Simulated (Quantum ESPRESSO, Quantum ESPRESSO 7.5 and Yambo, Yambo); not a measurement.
**How the form of the self-energy moves the gap of ZrS2 (P-3m1)**

How much does the gap of ZrS2 (P-3m1) depend on the approximation to the self-energy?

Main program and level: Quantum ESPRESSO 7.5 and Yambo 5.3.0; PBE and many-body steps on it, plane waves.

**What was measured.**

- Gap 1.68 eV: fundamental indirect gap, quoted from earlier experiment; bulk crystal (quoted in “Stress-Tuned Optical Transitions in Layered 1T-MX2 (M= Hf, Zr, Sn; X= S, Se) Crystals”, 2022, arxiv:2210.12074).

## Step 1: The starting structure

The structure is trigonal, space group P-3m1 (No. 164). The conventional cell has a = 3.691 Å, b = 3.691 Å, c = 6.041 Å, α = 90.00°, β = 90.00°, γ = 120.00°. Zr has 6 S at 2.57 Å nearest. S has 3 Zr at 2.57 Å nearest. Farther neighbours and most contacts between anions are not listed.

The cell and positions are those that the Materials Project relaxed with its own functionals (PBE, PBE+U or r2SCAN), kept fixed.

## Step 2: Empty states on the mesh, 6×6×4 mesh, 309 bands

This step: Quantum ESPRESSO 7.5; DFT, PBE, plane waves, norm-conserving pseudopotentials.

The sums over transitions need many empty states on a uniform mesh; this step solves for them.

pw.in

```
&control
  calculation = 'nscf'
  prefix = 'x'
  outdir = 'o'
  pseudo_dir = 'pseudo'
/
&system
  ibrav = 0
  nat = 3
  ntyp = 2
  ecutwfc = 58.0
  nbnd = 309
  force_symmorphic = .true.
/
&electrons
  conv_thr = 1e-9
  electron_maxstep = 80
  diago_full_acc = .true.
  diago_thr_init = 5e-6
/
ATOMIC_SPECIES
  Zr 91.224 Zr.upf
  S 32.06 S.upf
CELL_PARAMETERS angstrom
  3.6913825498 0.0000000000 0.0000000000
  -1.8456912749 3.1968310632 0.0000000000
  0.0000000000 0.0000000000 6.0410770100
ATOMIC_POSITIONS crystal
  Zr 0.0000000000 0.0000000000 0.0000000000
  S 0.6666666667 0.3333333333 0.7620900300
  S 0.3333333333 0.6666666667 0.2379099700
K_POINTS automatic
  6 6 4 0 0 0
```

The run is started by

```
$ OMP_NUM_THREADS=1 mpirun -n 4 pw.x -nk 4 -in pw.in > pw.out
```

Output:

```text
Program PWSCF v.7.5 starts

     This program is part of the open-source Quantum ESPRESSO suite
     for quantum simulation of materials; please cite
         "P. Giannozzi et al., J. Phys.:Condens. Matter 21 395502 (2009);
         "P. Giannozzi et al., J. Phys.:Condens. Matter 29 465901 (2017);
         "P. Giannozzi et al., J. Chem. Phys. 152 154105 (2020);
     in publications or presentations arising from this work. More details at

     Atomic positions and unit cell read from directory:
     o/x.save/

     Message from routine setup:
[...]
52.2101  52.2101  52.7118  52.8142  52.8142  53.5921  53.8498  55.7779
     [... 27 further rows ...]
   140.4545 140.4545 141.1473 141.9946 141.9946 143.9689 143.9689 143.9785
   143.9785 144.5576 144.6833 144.8702 144.8702

          k = 0.0000 0.1925 0.0000 (  3585 PWs)   bands (ev):

     [... further k-points ...]

     highest occupied, lowest unoccupied level (ev):     6.4410    7.5104

     XML data file, pseudopotentials, collected wavefunctions

=------------------------------------------------------------------------------=
   JOB DONE.
=------------------------------------------------------------------------------=
```

Run time: 96 s. Hardware: 4 MPI ranks of Arm Neoverse V1, shared host; peak memory 0.61 GiB; 6.4 min of CPU time.

Numbers from this step:

```yaml
gap: 1.069 eV
k_of_the_valence_top: 0, 0, 0
k_of_the_conduction_bottom: 0, -0.5, -0.5
least_direct_gap: 1.628 eV
k_points_computed: 24
lowest_point_of_the_top_converged_band_above_the_valence_top: 138.1203 eV
```

On this mesh the gap is 1.069 eV.

The density comes from a self-consistent run that is not shown.

## Step 3: Conversion and set-up

This step: Yambo 5.3.0; conversion and set-up on PBE, plane waves, norm-conserving pseudopotentials.

The states are converted to the many-body program's format and the q mesh is built.

The run is started by

```
$ (cd o/x.save; p2y > p2y.log; mv SAVE ../..); yambo > setup.log
```

Output:

```text
 Yambo, version 5.3.0

 [02] CORE Variables Setup
 =========================

  [02.01] Unit cells
  ==================

  Cell kind             :  HCP
  Atoms in the cell     :  Zr  S
  number of Zr atoms    :  1
  number of S  atoms    :  2

  List of atomic masses
  Mass of Zr    :  91.22400
  Mass of S     :  32.06000

  List of atomic coordinates    : [cc]
  Zr1       :  0.000000  0.000000  0.000000  order 1
  S1       :  3.487851  2.013712  8.700005  order 2
  S2       : -0.34879E-09   4.0274       2.7160      order 3

[...]
Q [ 1]         [rlu]:  0.000000  0.000000  0.000000
 Q [ 2]         [rlu]:  0.000000  0.000000  0.250000
 Q [ 3]         [rlu]:  0.000000  0.000000 -0.500000
[...]
Q [ 8]         [rlu]: -0.18989E-17  0.33333      0.25000
 Q [ 9]         [rlu]: -0.18989E-17  0.33333     -0.50000
 Q [10]         [rlu]:  0.28483E-17 -0.50000       0.0000
     [... 12 further rows ...]
 Q [23]         [rlu]: -0.18989E-17  0.33333     -0.25000
 Q [24]         [rlu]: -0.166667  0.500000 -0.250000

  [03.01] X indexes
  =================

   [03.01.01] Sigma indexes
   ========================

 [06] Game Over & Game summary
```

Hardware: 1 MPI rank.

## Step 4: G0W0, Godby-Needs plasmon pole

Now the one-shot GW correction: screening in the RPA, then the self-energy of the levels asked for.

This step: G0W0 on PBE, plane waves, norm-conserving pseudopotentials.

gw2.in

```
HF_and_locXC
gw0
dyson
ppa
em1d
rim_cut
RandQpts= 1000000
RandGvec= 1 RL
EXXRLvcs= 58 Ry
VXCRLvcs= 232 Ry
Chimod= "HARTREE"
% BndsRnXp
 1 | 133 |
%
NGsBlkXp= 10 Ry
% LongDrXp
 1 | 1 | 1 |
%
% GbndRnge
 1 | 133 |
%
DysSolver= "n"
ExtendOut
PPAPntXp= 27.21138 eV
% QPkrange
 1 | 1 | 11 | 14 |
 12 | 12 | 11 | 14 |
%
```

The run is started by

```
$ OMP_NUM_THREADS=1 mpirun -n 4 yambo -F gw2.in -J gw2 -C gw2 > gw2.log
```

Output:

```text
 Yambo, version 5.3.0

 [02] CORE Variables Setup
 =========================

  [... cell, symmetries and grids as in the set-up ...]

  [02.05] Energies & Occupations
  ==============================

  [X] === General ===
  [X] Electronic Temperature                        :  0.000000  0.000000 [eV K]
  [X] Bosonic    Temperature                        :  0.000000  0.000000 [eV K]
  [X] Finite Temperature mode                       : no
  [X] El. density                                   :  0.33666E+24 [cm-3]
  [X] Fermi Level                                   :  6.440968 [eV]

  [X] === Gaps and Widths ===
  [X] Conduction Band Min                           :  1.069428 [eV]
  [X] Valence Band Max                              :  0.000000 [eV]
  [X] Filled Bands                                  :  12
  [X] Empty Bands                                   :   13  309
  [X] Direct Gap                                    :  1.627830 [eV]
  [X] Direct Gap localized at k                     :  1
  [X] Indirect Gap                                  :  1.069428 [eV]
  [X] Indirect Gap between kpts                     :   1  12
  [X] Last valence band width                       :  1.702108 [eV]
  [X] 1st conduction band width                     :  1.263477 [eV]

 [03] Transferred momenta grid and indexing
 ==========================================

 IBZ Q-points                                      :  24
 BZ  Q-points                                      :  144

 K/Q-points units:
 rlu = crystal or reduced units; cc = cartesian coordinates; iku = interal k-units

 Q [ 1]         [rlu]:  0.000000  0.000000  0.000000
 Q [ 2]         [rlu]:  0.000000  0.000000  0.250000
 Q [ 3]         [rlu]:  0.000000  0.000000 -0.500000
 Q [ 4]         [rlu]: -0.94945E-18  0.16667       0.0000
 Q [ 5]         [rlu]: -0.94945E-18  0.16667      0.25000
 Q [ 6]         [rlu]: -0.94945E-18  0.16667     -0.50000
 Q [ 7]         [rlu]: -0.18989E-17  0.33333       0.0000
 Q [ 8]         [rlu]: -0.18989E-17  0.33333      0.25000
 Q [ 9]         [rlu]: -0.18989E-17  0.33333     -0.50000
 Q [10]         [rlu]:  0.28483E-17 -0.50000       0.0000
     [... 12 further rows ...]
 Q [23]         [rlu]: -0.18989E-17  0.33333     -0.25000
 Q [24]         [rlu]: -0.166667  0.500000 -0.250000

 [04] Coloumb potential Random Integration (RIM)
 ===============================================

  [04.01] RIM initialization
  ==========================

  * Diagonal components only detected *

  8 x (sBL volume)        :  0.028645 [a.u.]
  sBZ random points       :  1000000
  Points outside the sBZ  :   7980387
  RL volume               :  0.515608 [a.u.]
  Integrated volume       :  0.516875 [a.u.]

  [04.02] RIM integrals
  =====================

  Gamma point sphere radius             :  0.055501 [a.u.]
  Points outside the sphere             :   800066
  [Int_sBZ(q=0) 1/q^2]*(Vol_sBZ)^(-1/3) =:  7.696735
                                 should be <:  7.795600

  Summary of Coulomb integrals for non-metallic bands |Q|[au] RIM/Bare

  Q [1] 0.100000E-4 0.987318 * Q [2] 0.137596 0.989928
  Q [4] 0.173344 1.086767 * Q [5] 0.221317 1.046913
  Q [22] 0.221317 1.047704 * Q [3] 0.275193 1.007135
  Q [13] 0.300241 1.031243 * Q [6] 0.325237 1.014072
  Q [14] 0.330269 1.023796 * Q [7] 0.346689 1.023817
  Q [23] 0.372996 1.019603 * Q [8] 0.372996 1.019297
[...]
Q [18] 0.534854 1.009849 * Q [11] 0.537929 1.011170
  Q [12] 0.588359 1.009100 * Q [19] 0.600483 1.009522
  Q [20] 0.616046 1.008866 * Q [21] 0.660538 1.007649

 [WARNING] [Xp] User bands 1-133 break level degeneracy

 [05] Dipoles
 ============

  [05.01] Setup: observables and procedures
  =========================================

  [WARNING] [x,Vnl] slows the Dipoles computation. To neglect it rename the ns.kb_pp file

 [06] Dynamic Dielectric Matrix (PPA)
 ====================================

 [WR./gw2//ndb.pp]---------------------------------------------------------------
  Brillouin Zone Q/K grids (IBZ/BZ)                :   24  144   24  144
  RL vectors                                       :   4559 [WF]
  Coulomb cutoff potential                         : none
  Electronic Temperature                           :  0.000000 [K]
  Bosonic    Temperature                           :  0.000000 [K]
  PPA    diel. fun.  energies                      : Perdew, Burke & Ernzerhof(X)+Perdew, Burke & Ernzerhof(C)
  wavefunctions                                    : Perdew, Burke & Ernzerhof(X)+Perdew, Burke & Ernzerhof(C)
  Global Gauge                                     : length
  X matrix size                                    :  263
  X band range                                     :    1  133
  X e/h energy range                               : -1.000000 -1.000000 [eV]
  X Time ordering                                  : R
  X Hxc Kernel                                     : HARTREE
  X Drude frequency                                :  0.000000  0.000000
  X poles                                          :  100.0000 [o/o]
  RL vectors in the sum                            :   4559
  [r,Vnl] included                                 : yes
  Field direction                                  :  0.577350E-5  0.577350E-5  0.577350E-5
  BZ energy Double Grid                            : no
  BZ energy DbGd points                            : 0
  BZ Q point size factor                           : -1.000000
  X Optical Averaged directions                    : none

 [07] Local Exchange-Correlation + Non-Local Fock
 ================================================

 [VXC] Plane waves :  28651
 [EXS] Plane waves :   3657

 QP @ state[ 1 ] K range:  1  1
 QP @ state[ 1 ] b range:  11  14
 QP @ state[ 2 ] K range:  12  12
 QP @ state[ 2 ] b range:  11  14

 [xc] Functional : Perdew, Burke & Ernzerhof(X)+Perdew, Burke & Ernzerhof(C)
 [xc] LIBXC used to calculate xc functional
  PP Number of Atomic Species                      :  2
  NLCC RL compoments                               :  28651
  PP Number of Atomic Species                      :  2
  NLCC RL compoments                               :  28651

 [xc] E_xc :  -10.44509 [Ha]
      E_xc :  -20.89019 [Ry]

  Local XC kind (lXC) : Perdew, Burke & Ernzerhof(X)+Perdew, Burke & Ernzerhof(C)
  Non-Local XC kind (nlXC) : Hartree-Fock

  Corrections @ K [1] :  [eV]
 <11|nlXC|11> = -15.89455 -0.61223E-17 <11|lXC|11> = -13.58302 -0.47204E-16
 <12|nlXC|12> = -15.71203  0.36290E-17 <12|lXC|12> = -13.26534 -0.18882E-15
 <13|nlXC|13> = -8.614223 -0.19928E-17 <13|lXC|13> = -14.00738  0.37763E-15
 <14|nlXC|14> = -8.614488 -0.33550E-18 <14|lXC|14> = -14.00738  0.000000

  Corrections @ K [12] :  [eV]
 <11|nlXC|11> = -16.12297 -0.12794E-17 <11|lXC|11> = -13.27497  0.14161E-15
 <12|nlXC|12> = -15.89191 -0.60494E-17 <12|lXC|12> = -13.09701  0.37763E-15
 <13|nlXC|13> = -8.304710  0.24199E-17 <13|lXC|13> = -12.90075 -0.94408E-16
 <14|nlXC|14> = -8.705115  0.14086E-18 <14|lXC|14> = -15.29715  0.28323E-15

 [08] Dyson equation: Newton solver
 ==================================

  [08.01] G0W0 (W PPA)
  ====================

  [  GW  ] Bands range     :    1  133
  [GW/PPA] G damping       :  0.100000 [eV]

  QP @ state[ 1 ] K range:  1  1
  QP @ state[ 1 ] b range:  11  14
  QP @ state[ 2 ] K range:  12  12
  QP @ state[ 2 ] b range:  11  14

   Sc/G bands                                       :    1  133
   Sc/G damping                                     :  0.100000 ev
   Sc bands terminator                              : no
   Sx RL components                                 :   3657

   QP @ state[ 1 ] K range                          :  1  1
   QP @ state[ 1 ] b range                          :  11  14
   QP @ state[ 2 ] K range                          :  12  12
   QP @ state[ 2 ] b range                          :  11  14
   GF energies kind                                 : Perdew, Burke & Ernzerhof(X)+Perdew, Burke & Ernzerhof(C)
   GF WF`s kind                                     : Perdew, Burke & Ernzerhof(X)+Perdew, Burke & Ernzerhof(C)
   Xs energies kind                                 : Perdew, Burke & Ernzerhof(X)+Perdew, Burke & Ernzerhof(C)
   Xs WF`s kind                                     : Perdew, Burke & Ernzerhof(X)+Perdew, Burke & Ernzerhof(C)

 [11] Game Over & Game summary
```

This step gave:

- G0W0 gap on the points computed: 2.129 eV
- starting gap on the mesh: 1.069 eV
- k of the valence top: 0, 0, 0
- k of the conduction bottom: 0, -0.5, -0.5
- least direct G0W0 gap on the computed points: 2.881 eV
- Z at the valence top: 0.7726
- Z at the conduction bottom: 0.7889

The gap on the mesh goes from 1.07 eV to 2.13 eV, a correction of +1.06 eV.

(Part 1 of 2 ends here.)

[Paths, hosts, dates, memory and timing lines, banners, echoed tables and standing remarks are left out of the program output.]

[Logs are printed without paths, hosts, clocks, repeated set-up lines and the standing remarks that a program may print on its own settings, such as how far it seeks lower states.]

[Runs of the session that timed out or met a known fault of the program may be left out.]

[Hosts, paths, dates, database ids (printed as entryN), source tags and the programs' standing remarks are cut or masked in the printed files.]
